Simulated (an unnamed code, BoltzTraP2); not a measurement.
# TlCl: band edges, effective masses and transport

How do electrons and holes move in TlCl? Find the band edges, their curvature and the transport coefficients against doping.

Main program and level: unnamed code; DFT LDA, scalar-relativistic, plane waves, PAW.

### 1. Set-up

It takes space group Cmcm (No. 63, orthorhombic). The conventional cell has a = 4.271 Å, b = 12.222 Å, c = 4.717 Å, α = 90.00°, β = 90.00°, γ = 90.00°. Tl has 5 Cl at 2.97 to 3.20 Å nearest. Nearest to Cl lie 5 Tl at 2.97 to 3.20 Å. Farther neighbours and most contacts between anions are not listed.

### 2. A first look on a coarse mesh

A coarse mesh with broad smearing shows cheaply whether there is a gap and how far the cell is from rest. The later settings follow from it.

input.yaml reads:

```yaml
crystal:
  lattice:
    - [2.135688, -6.111017, 0.0]
    - [2.135688, 6.111017, 0.0]
    - [0.0, 0.0, 4.717069]
  atoms:
    - { symbol: Tl, position: [0.386855, 0.613145, 0.75] }
    - { symbol: Tl, position: [0.613145, 0.386855, 0.25] }
    - { symbol: Cl, position: [0.856504, 0.143496, 0.25] }
    - { symbol: Cl, position: [0.143496, 0.856504, 0.75] }
kpoints:
  mp_grid: { grid: [4, 4, 4] }
hamiltonian:
  xc: lda
scf:
  occupations: { method: gaussian, width: 0.1 }
output:
  forces: true
  stress: true
  eigenvalues: true
```

Command:

```sh
dft run input.yaml --threads 2 --pin off --max-ram 5120MiB --backend cpu --events-out ev --progress --plain --runs-dir out
```

Numbers of over 12 decimals in the logs are rounded to 6 here.

Log:

```text
Engine: dft, x86_64-unknown-linux-gnu
Pseudopotentials: kind: paw
Pseudopotential: Tl, paw, valence charge 13, recommended cutoff 420 eV (normal), Tl.paw
Pseudopotential: Cl, paw, valence charge 7, recommended cutoff 420 eV (normal), Cl.paw
Functional definition: SPW92
  exchange = slater_x
  correlation = pw_c
Crystal: 4 atoms, lattice volume = 123.127 Å³
Basis set: ecut = 420 eV, 2385 PW (Γ)
Bands: 24, of which v1, the nominal top of the filled ones, is band 20 counted from 1 (19 counted from 0)
Symmetry: 8 space group operations
Space group: Cmcm (ITA 63), of the structure as read, at distance tolerance 5.0e-5 Å
k-points: 21 of 64
Non-local potential: Tl, projectors of the file, l = 0: 2, l = 1: 2, l = 2: 2, l = 3: 1
Non-local potential: Cl, projectors of the file, l = 0: 2, l = 1: 2, l = 2: 2
PAW form: soft (Blöchl's): semilocal exchange-correlation on the pseudo side does not see the compensation charge
PAW frozen core: Tl, regenerated for the run's functional, and the local potential with it (the file was generated under x = pbe(κ = 0.804, μ = 0.219515), c = pbe(β = 0.066725))
PAW frozen core: Cl, regenerated for the run's functional, and the local potential with it (the file was generated under x = pbe(κ = 0.804, μ = 0.219515), c = pbe(β = 0.066725))
PAW one-centre angular grid: Tl, 590 points (default); XC on 64 Gauss nodes
PAW one-centre angular grid: Cl, 110 points (default); XC on 64 Gauss nodes
Initial density: superposition of atomic densities (neutral atoms: chi_scale 0, normalization atom), corrected by the library's trained network
Initial wavefunctions: pseudopotential atomic-orbital guess
Functional: x = slater, c = lda
SCF iter   1: F=—  HF=-24384.789130 eV  |F-HF|=—  |Δ(HF+E_count)|=         —  Δρ=6.67e-3  dr2=8.85e-2  ethr=1.77e-3  ⟨swp⟩=5.9  Hψ=2077  notcnv=0
preconditioner: auto → Resta (q_TF=auto, 2.262 Å⁻¹)  ε∞=4.5  [insulator: Δε(μ)=2.423 eV  Ē_g=11.319 eV  σ=0.100 eV  W_gap=1.00  n_scr=26 (ndim 8)  ℏωp=21.2 eV  f_vac=0.020  D(μ)=0.00/eV (n_scr^D=0)  ε∞_Penn≈4.5]
SCF iter   2: F=—  HF=-24384.761171 eV  |F-HF|=—  |Δ(HF+E_count)|=   2.80e-2  Δρ=2.75e-3  dr2=1.07e-2  ethr=2.21e-4  ⟨swp⟩=2.0  Hψ=1015  notcnv=0
SCF iter   3: F=—  HF=-24384.757855 eV  |F-HF|=—  |Δ(HF+E_count)|=   3.32e-3  Δρ=8.60e-4  dr2=8.89e-4  ethr=2.69e-5  ⟨swp⟩=2.7  Hψ=843  notcnv=0
SCF iter   4: F=—  HF=-24384.757648 eV  |F-HF|=—  |Δ(HF+E_count)|=   2.07e-4  Δρ=1.23e-4  dr2=1.51e-5  ethr=2.22e-6  ⟨swp⟩=2.1  Hψ=605  notcnv=0
SCF iter   5: F=—  HF=-24384.757660 eV  |F-HF|=—  |Δ(HF+E_count)|=   1.21e-5  Δρ=3.45e-5  dr2=1.15e-6  ethr=3.77e-8  ⟨swp⟩=2.6  Hψ=907  notcnv=0
SCF iter   6: F=-24384.757661 eV  HF=-24384.757661 eV  |F-HF|=2.31e-9  |Δ(HF+E_count)|=   8.44e-7  Δρ=4.93e-6  dr2=4.63e-8  ethr=2.50e-10  ⟨swp⟩=5.4  Hψ=2262  notcnv=0
SCF 1 converged in 6 iterations: F = -24384.757661 eV  dr2 = 4.63e-8
  greatest PAW one-centre occupation: 0.967 electrons in one spin orbital (limit 2), on the Tl atom at site 1 (counted from 0), in its partial waves of l = 2
SCF converged after 6 iterations
Free energy (F): -24384.757661 eV
Harris-Foulkes:  -24384.757661 eV  (|F-HF|=2.31e-9)
Internal energy: -24384.757661 eV  (E = F + TS)
E sigma→0 (E₀):  -24384.757661 eV
Fermi energy:    4.995051 eV
--- Per-component energies (eV) ---
  E_band       = -125.772040
  E_kinetic    = 982.181606
  E_local      = -2582.827555  (includes V_loc(G=0)·N_el)
  E_nonlocal   = 704.508245
  E_hartree    = 918.396239
  E_xc         = -668.085935
  E_vxc        = -526.523883  (∫ρ·V_xc dr)
  E_paw        = -20982.643872  (= ΣΔE_a)
  E_vpaw       = -539.908916  (= ΣTr[D̂ρ^β])
  E_aug_tail   = 0.000263  (compensation charges beyond the density's cutoff)
  E_ewald      = -2756.384514
  E_core_change = 0.097862  (= ΣΔE_core)
  E_smearing   = -0.000000  (= −TS)
  E_closure    = -0.000000  (closes the sum)
  Σ components = -24384.757661   (vs F -24384.757661, Δ=0.00e0)
--- Forces (eV/Å), atoms counted from 1 ---
  atom   1  Tl     0.00000000     0.13405346     0.00000000
  atom   2  Tl     0.00000000    -0.13405346     0.00000000
  atom   3  Cl     0.00000000     0.03478736     0.00000000
  atom   4  Cl     0.00000000    -0.03478736     0.00000000
  max |Σ_I F_I| component: 3.47e-17 eV/Å
--- Stress (GPa, compression-positive) ---
       -2.670465       0.000000       0.000000
        0.000000      -2.760689       0.000000
        0.000000       0.000000      -3.058209
  P = ⅓ Tr σ = -2.8298 GPa (-28.298 kbar)
--- Band table (eV; the first three rows and the last of 21) ---
  k-point 0: bands = [... 16 lower, 2.1428, 2.2593, 2.3427, 2.9316, 8.4952, 9.3723, 9.8609, 10.3626]
  k-point 1: bands = [... 16 lower, 2.3117, 2.4687, 2.8748, 3.1834, 7.8382, 8.7106, 9.2000, 9.3776]
  k-point 2: bands = [... 16 lower, 2.5483, 2.5483, 3.6282, 3.6282, 7.3708, 7.3708, 9.1552, 9.1552]
  k-point 20: bands = [... 16 lower, 2.5541, 2.5541, 3.7348, 3.7348, 6.3595, 6.3595, 9.4873, 9.4873]
```

Elapsed: 0.87 s, on 2 threads of Intel Xeon Platinum 8559C (Emerald Rapids), shared host; peak memory 0.42 GiB.

In the SCF lines HF is the Harris–Foulkes energy and dr2 the Hartree energy of the density residual, in eV; the loop may stop once dr2 is under the threshold and the program's other checks hold. Hψ counts applications of the Hamiltonian.

A gap read on the k-mesh alone can miss the band edges.

Numbers from this step:

| Item | Value |
| --- | --- |
| free energy | -24384.7577 eV |
| pressure | -2.830 GPa |
| energy per atom | -6096.1894 eV |
| volume per atom | 30.78 Å³ |
| VBM k | -0.5, -0.5, -0.5 |
| CBM k | 0.25, 0.25, 0 |
| gap on the ground-state mesh | 2.520 eV |
| direct gap on the ground-state mesh | 2.587 eV |

Force by atom:

| atom | x (eV/Å) | y (eV/Å) | z (eV/Å) | size |
| --- | --- | --- | --- | --- |
| Tl1 | 0.000 | 0.134 | 0.000 | 0.134 |
| Tl2 | 0.000 | -0.134 | 0.000 | 0.134 |
| Cl3 | 0.000 | 0.035 | 0.000 | 0.035 |
| Cl4 | 0.000 | -0.035 | 0.000 | 0.035 |

The cell starts stretched (-2.8 GPa), and the mesh shows a gap of 2.52 eV.

### 3. Relaxation, k-mesh 6×6×6

Gaps and masses hang on the geometry, which is therefore relaxed at this level first.

input.yaml, the sections that differ from step 2:

```yaml
kpoints:
  mp_grid: { grid: [6, 6, 6] }
scf:
  occupations: { method: gaussian, width: 0.02 }
output:
  forces: true
  stress: true
  eigenvalues: true
  write_density: true
  write_potential: true
  elf: true
  volumetric_format: npy
relax:
  adjacent_minimum: "off"
  f_tol: 0.005
  max_steps: 80
  cell: { stress_tol: 0.05 }
# crystal, hamiltonian: as in step 2
```

Log:

```text
[...]
Crystal: 4 atoms, lattice volume = 123.127 Å³
Basis set: ecut = 420 eV, 2385 PW (Γ)
Bands: 24, of which v1, the nominal top of the filled ones, is band 20 counted from 1 (19 counted from 0)
Symmetry: 8 space group operations
[...]
k-points: 52 of 216
[...]
SCF iter   1: F=—  HF=-24384.787769 eV  |F-HF|=—  |Δ(HF+E_count)|=         —  Δρ=6.62e-3  dr2=8.71e-2  ethr=1.77e-3  ⟨swp⟩=6.5  Hψ=5277  notcnv=0
[...]
SCF iter   6: F=-24384.757641 eV  HF=-24384.757641 eV  |F-HF|=5.30e-9  |Δ(HF+E_count)|=   8.48e-7  Δρ=4.67e-6  dr2=4.11e-8  ethr=2.50e-10  ⟨swp⟩=9.1  Hψ=9030  notcnv=0
SCF 1 converged in 6 iterations: F = -24384.757641 eV  dr2 = 4.11e-8
[...]
relax step   1: F+E_penalty+E_count = -24384.75764084 eV  Δ(F+E_penalty+E_count) = +0.000e0 eV  max|allowed force component| = 1.367e-1 eV/Å  Δτ_max = 0.0000 Å  P = -2.827 GPa  Ω = 123.127 Å³  (6 SCF iters, dr2 threshold 1.00e-7 eV, accepted)
Crystal: 4 atoms, lattice volume = 112.718 Å³
Basis set: ecut = 420 eV, 2195 PW (Γ)
[...]
iter 1 solved again at ethr=1.01e-4 eV; its pass at ethr=3.10e-3 eV (dr2=4.04e-2 eV) is discarded
[...]
SCF iter   6: F=-24384.882557 eV  HF=-24384.882557 eV  |F-HF|=2.17e-8  |Δ(HF+E_count)|=   4.28e-7  Δρ=6.80e-6  dr2=5.97e-8  ethr=1.00e-9  ⟨swp⟩=9.1  Hψ=8994  notcnv=0
SCF 2 converged in 6 iterations: F = -24384.882557 eV  dr2 = 5.97e-8
relax step   2: F+E_penalty+E_count = -24384.88255706 eV  Δ(F+E_penalty+E_count) = -1.249e-1 eV  max|allowed force component| = 7.554e-2 eV/Å  Δτ_max = 0.0373 Å  P = -0.829 GPa  Ω = 112.718 Å³  energy of the carried Pulay correction = +1.105e-3 eV  (6 SCF iters, dr2 threshold 4.00e-7 eV, accepted)
Crystal: 4 atoms, lattice volume = 106.835 Å³
Basis set: ecut = 420 eV, 2083 PW (Γ)
[...]
SCF iter   6: F=-24384.897130 eV  HF=-24384.897130 eV  |F-HF|=8.09e-8  |Δ(HF+E_count)|=   3.22e-7  Δρ=1.18e-5  dr2=2.47e-7  ethr=1.00e-9  ⟨swp⟩=10.1  Hψ=9606  notcnv=0
SCF 3 converged in 6 iterations: F = -24384.897130 eV  dr2 = 2.47e-7
  Residual-converged pass: ⟨swp⟩=1.0  Hψ=1457  notcnv=0  max |occ|·‖R‖ = 7.1e-9 eV (tolerance 1.0e-8 eV)  dr2=2.47e-7  dr2_onsite=1.52e-8  max |Δocc| = 0.0e0
relax step   3: F+E_penalty+E_count = -24384.89713004 eV  Δ(F+E_penalty+E_count) = -1.457e-2 eV  max|allowed force component| = 1.610e-2 eV/Å  Δτ_max = 0.0698 Å  P = +0.467 GPa  Ω = 106.835 Å³  energy of the carried Pulay correction = +1.774e-3 eV  (6 SCF iters, dr2 threshold 4.00e-7 eV, accepted)
[...]
relax step   4: F+E_penalty+E_count = -24384.89945888 eV  Δ(F+E_penalty+E_count) = -2.329e-3 eV  max|allowed force component| = 6.742e-3 eV/Å  Δτ_max = 0.0131 Å  P = -0.053 GPa  Ω = 108.703 Å³  energy of the carried Pulay correction = +1.558e-3 eV  (5 SCF iters, dr2 threshold 4.00e-7 eV, accepted)
[...]
relax step   5: F+E_penalty+E_count = -24384.89957517 eV  Δ(F+E_penalty+E_count) = -1.163e-4 eV  max|allowed force component| = 6.038e-4 eV/Å  Δτ_max = 0.0038 Å  P = -0.005 GPa  Ω = 108.473 Å³  energy of the carried Pulay correction = +1.584e-3 eV  (5 SCF iters, dr2 threshold 1.47e-8 eV, accepted)
[...]
relax step   6: F+E_penalty+E_count = -24384.89960904 eV  Δ(F+E_penalty+E_count) = -3.387e-5 eV  max|allowed force component| = 6.551e-4 eV/Å  Δτ_max = 0.0010 Å  P = +0.009 GPa  Ω = 108.399 Å³  energy of the carried Pulay correction = +1.593e-3 eV  (6 SCF iters, accepted)
[...]
SCF iter   5: F=-24384.898257 eV  HF=-24384.898257 eV  |F-HF|=0.00e0  |Δ(HF+E_count)|=  1.49e-10  Δρ=9.10e-8  dr2=8.20e-12  ethr=1.00e-12  ⟨swp⟩=6.0  Hψ=5905  notcnv=0
SCF 7 converged in 5 iterations: F = -24384.898257 eV  dr2 = 8.20e-12
relax step   7: F+E_penalty+E_count = -24384.89825703 eV  Δ(F+E_penalty+E_count) = +1.352e-3 eV  max|allowed force component| = 6.950e-4 eV/Å  Δτ_max = 0.0000 Å  P = +0.003 GPa  Ω = 108.399 Å³  stress off target by 2.34e-2 GPa  SCF on the basis re-selected at this cell (its energy is not comparable with the rows above)  (5 SCF iters)
basis re-selected at this cell: Δ(F+E_penalty+E_count) = +1.352e-3 eV, ΔP = -0.007 GPa vs the last step (what re-selecting the basis moved, of the pressure what is left beyond the Pulay correction that the steps carried, after the strain that the cell walked since its last selection, with what the two solves' SCF thresholds leave and, on support functions, any second-order correction that the steps lacked; it is no m [...]
SCF converged after 5 iterations
Free energy (F): -24384.898257 eV
[...]
Internal energy: -24384.898257 eV  (E = F + TS)
E sigma→0 (E₀):  -24384.898257 eV
Fermi energy:    6.569273 eV
[...]
--- Forces (eV/Å), atoms counted from 1 ---
  atom   1  Tl     0.00000000     0.00018904     0.00000000
  atom   2  Tl     0.00000000    -0.00018904     0.00000000
  atom   3  Cl     0.00000000    -0.00069504     0.00000000
  atom   4  Cl     0.00000000     0.00069504     0.00000000
  max |Σ_I F_I| component: 1.08e-19 eV/Å
--- Stress (GPa, compression-positive) ---
       -0.015950       0.000000       0.000000
        0.000000       0.000738       0.000000
        0.000000       0.000000       0.023439
  P = ⅓ Tr σ = 0.0027 GPa (0.027 kbar)
--- Band table (eV; the first three rows and the last of 52) ---
  k-point 0: bands = [... 16 lower, 3.3044, 3.4150, 3.4653, 4.2339, 10.2980, 11.0789, 11.5861, 11.8239]
  k-point 1: bands = [... 16 lower, 3.4026, 3.5541, 3.8439, 4.4001, 9.9625, 10.4354, 11.2614, 11.8767]
  k-point 2: bands = [... 16 lower, 3.6242, 3.7282, 4.6294, 5.0359, 8.9090, 10.0763, 10.7567, 10.8985]
  k-point 51: bands = [... 16 lower, 3.8242, 3.8242, 5.3026, 5.3026, 7.9372, 7.9372, 11.1843, 11.1843]
--- Relaxed structure (6 steps of the walk, 6 accepted, 1 SCFs on fresh bases) ---
  F+E_penalty+E_count = -24384.89825703 eV   max|allowed force component| = 6.950e-4 eV/Å   (the final SCF, on the basis selected at the relaxed cell)
  cell:  # Å, volume = 108.3988 Å³
    - [2.052007, -5.796070, 0.0]
    - [2.052007, 5.796070, 0.0]
    - [0.0, 0.0, 4.557032]
  atoms:
    - { symbol: Tl, position: [0.391191, 0.608809, 0.750000] }
    - { symbol: Tl, position: [0.608809, 0.391191, 0.25] }
    - { symbol: Cl, position: [0.858675, 0.141325, 0.25] }
    - { symbol: Cl, position: [0.141325, 0.858675, 0.750000] }
```

Run time: 14 s. Hardware: 2 threads; peak memory 0.51 GiB.

Step by step:

| step | energy less that of the first step (eV) | largest force component (eV/Å) | pressure (GPa) | volume (Å³) |
| --- | --- | --- | --- | --- |
| 1 | 0.0000 | 0.1367 | -2.83 | 123.13 |
| 2 | -0.1249 | 0.0755 | -0.83 | 112.72 |
| 3 | -0.1395 | 0.0161 | 0.47 | 106.83 |
| 4 | -0.1418 | 0.0067 | -0.05 | 108.70 |
| 5 | -0.1419 | 0.0006 | -0.01 | 108.47 |
| 6 | -0.1420 | 0.0007 | 0.01 | 108.40 |
| 7* | -0.1406 | 0.0007 | 0.00 | 108.40 |

Relaxation steps marked * repeat the geometry before them on a plane-wave basis chosen anew for their cell, so energy and pressure can jump there.

The run keeps the 8 symmetry operations that it works with, so distortions that break them were not tested.

| conventional cell, symmetrised | before | after | change |
| --- | --- | --- | --- |
| a (Å) | 4.271 | 4.104 | -3.9 % |
| b (Å) | 12.222 | 11.592 | -5.2 % |
| c (Å) | 4.717 | 4.557 | -3.4 % |
| volume (Å³/atom) | 30.78 | 27.10 | -12.0 % |

The atoms that moved most (Å, as changes of fractional coordinates times the final cell):

| atom | dx | dy | dz | length |
| --- | --- | --- | --- | --- |
| Tl1 | 0.000 | -0.050 | 0.000 | 0.050 |
| Tl2 | 0.000 | 0.050 | 0.000 | 0.050 |
| Cl3 | 0.000 | -0.025 | 0.000 | 0.025 |
| Cl4 | 0.000 | 0.025 | 0.000 | 0.025 |

Final coordinates:

```xyz
4
Lattice="2.0520 -5.7961 0.0000 2.0520 5.7961 0.0000 0.0000 0.0000 4.5570" Properties=species:S:1:pos:R:3 pbc="T T T"
Tl    2.0520    1.2613    3.4178
Tl    2.0520   -1.2613    1.1393
Cl    2.0520   -4.1578    1.1393
Cl    2.0520    4.1578    3.4178
```

Numbers from this step:

| Quantity | Value |
| --- | --- |
| free energy | -24384.8983 eV |
| pressure | 0.002742 GPa |
| energy per atom | -6096.2246 eV |
| volume per atom | 27.10 Å³ |
| VBM k | -0.5, -0.5, 0.3333 |
| CBM k | -0.5, -0.5, 0.3333 |
| gap on the ground-state mesh | 2.071 eV |
| direct gap on the ground-state mesh | 2.071 eV |

ELF in the bc plane of the conventional cell at fractional x = 0.000, with atoms of Tl and Cl within 0.2 Å of it. It is the smooth field of the valence electrons, not physical close to the nuclei.

Ten even steps from '0' (0.01) to '9' (0.85), each cell a mean:
```
001344310001222113444432148999862
000000000000000134421342269989984
100000000000000134300133279747995
000000000000000134310143279868995
000111100000111124433442169999973
013566530012333212444431037898741
047999962134444421122210012443200
269999983234213441000000000000000
389956994242001442000000000000000
279967994243002442000000000000000
159999983134334431111000001121000
026899851123444311233320024676420
```
Columns run along b (11.6 Å), rows up along c (4.6 Å), edges of the conventional cell, whose origin can differ from the input's. Atoms in or near the plane, at fractional coordinates: Tl at (0.61, 0.75), Tl at (0.39, 0.25), Cl at (0.14, 0.25), Cl at (0.86, 0.75).

Electrostatic potential energy in the bc plane of the conventional cell at fractional x = 0.000, with atoms of Tl and Cl within 0.2 Å of it. With pseudopotentials it is smooth inside the atoms' cores, unlike the true potential.

Ten even steps from '0' (-40 eV) to '9' (11 eV), each cell a mean:
```
999999999999999998744579999767999
999999999999999997300048996202699
999999999999999996100027984000389
999999999999999996100037995000489
999999999999999998411268998434799
999999999999888999876789999888999
999867899986445899999999999999999
998311489962001589999999999999999
996100179850000389999999999999999
997100279850000489999999999999999
998633699974113689999999999999999
999988999998667899988899999999999
```
Columns run along b (11.6 Å; values clipped at the 3rd and 97th percentile), rows up along c (4.6 Å), edges of the conventional cell, whose origin can differ from the input's. Atoms in or near the plane, at fractional coordinates: Tl at (0.61, 0.75), Tl at (0.39, 0.25), Cl at (0.14, 0.25), Cl at (0.86, 0.75).

Valence density in the bc plane of the conventional cell at fractional x = 0.000, with atoms of Tl and Cl within 0.2 Å of it. It is the smooth field of the valence electrons, not physical close to the nuclei.

Values in e/Å³, 7 rows by 16 columns, each cell a mean:
```
0.0 0.1 0.1 0.0 0.0 0.1 0.1 0.1 0.4 1.7 1.3 0.2 0.3 1.1 0.9 0.2
0.0 0.0 0.0 0.0 0.0 0.0 0.0 0.1 1.0 5.8 4.2 0.4 0.7 1.1 1.3 0.3
0.0 0.0 0.1 0.0 0.0 0.0 0.1 0.1 0.5 2.8 2.0 0.3 0.4 1.3 1.1 0.2
0.1 0.3 0.5 0.2 0.1 0.3 0.6 0.3 0.1 0.3 0.2 0.1 0.1 0.3 0.2 0.1
0.1 1.1 1.4 0.8 0.2 2.0 4.5 1.2 0.1 0.0 0.0 0.0 0.0 0.0 0.0 0.0
0.2 1.2 1.1 0.9 0.3 2.5 5.8 1.5 0.1 0.0 0.0 0.0 0.0 0.0 0.0 0.0
0.1 0.4 0.8 0.3 0.1 0.6 1.1 0.4 0.1 0.2 0.1 0.0 0.1 0.1 0.1 0.0
```
Columns run along b (11.6 Å), rows up along c (4.6 Å), edges of the conventional cell, whose origin can differ from the input's. Atoms in or near the plane, at fractional coordinates: Tl at (0.61, 0.75), Tl at (0.39, 0.25), Cl at (0.14, 0.25), Cl at (0.86, 0.75).

### 4. Relaxing the structure, k-mesh 8×8×6

This relaxation starts from the cell in which the run before ended, with a plane-wave basis chosen for that cell.

input.yaml, the sections that differ from step 3:

```yaml
crystal:
  lattice:
    - [2.0520065927, -5.7960698111, 0.0]
    - [2.0520065927, 5.7960698111, 0.0]
    - [0.0, 0.0, 4.5570318623]
  atoms:
    - { symbol: Tl, position: [0.391191436, 0.608808564, 0.75] }
    - { symbol: Tl, position: [0.608808564, 0.391191436, 0.25] }
    - { symbol: Cl, position: [0.8586751374, 0.1413248626, 0.25] }
    - { symbol: Cl, position: [0.1413248626, 0.8586751374, 0.75] }
kpoints:
  mp_grid: { grid: [8, 8, 6] }
# hamiltonian, scf, output, relax: as in step 3
```

Log:

```text
[...]
Crystal: 4 atoms, lattice volume = 108.399 Å³
Basis set: ecut = 420 eV, 2107 PW (Γ)
Bands: 24, of which v1, the nominal top of the filled ones, is band 20 counted from 1 (19 counted from 0)
Symmetry: 8 space group operations
[...]
k-points: 84 of 384
[...]
cell:  # Å, volume = 108.3988 Å³
    - [2.0520065927, -5.7960698111, 0.0]
    - [2.0520065927, 5.7960698111, 0.0]
    - [0.0, 0.0, 4.5570318623]
  atoms:
    - { symbol: Tl, position: [0.391191, 0.608808564, 0.750000] }
    - { symbol: Tl, position: [0.608808564, 0.391191, 0.250000] }
    - { symbol: Cl, position: [0.858675, 0.141325, 0.250000] }
    - { symbol: Cl, position: [0.141325, 0.858675, 0.750000] }
[key lines of the parts left out:]
SCF converged after 5 iterations
Free energy (F): -24384.898231 eV
Fermi energy:    6.569282 eV
P = ⅓ Tr σ = 0.0028 GPa (0.028 kbar)
```

The job ended after 6.1 s (2 threads; peak memory 0.54 GiB).

Little changed from the start: no atom moved by 0.005 Å and no cell edge by 0.1 %.

This step gave:

* free energy: -24384.8982 eV
* pressure: 0.002781 GPa

(Part 1 of 4 ends here.)

[Launcher and loader lines and one remark on files are left out of these logs.]

[Logs are printed without paths, hosts, clocks, repeated set-up lines and the standing remarks that a program may print on its own settings, such as how far it seeks lower states.]

[Hosts, paths, dates, database ids (printed as entryN), source tags and the programs' standing remarks are cut or masked in the printed files.]
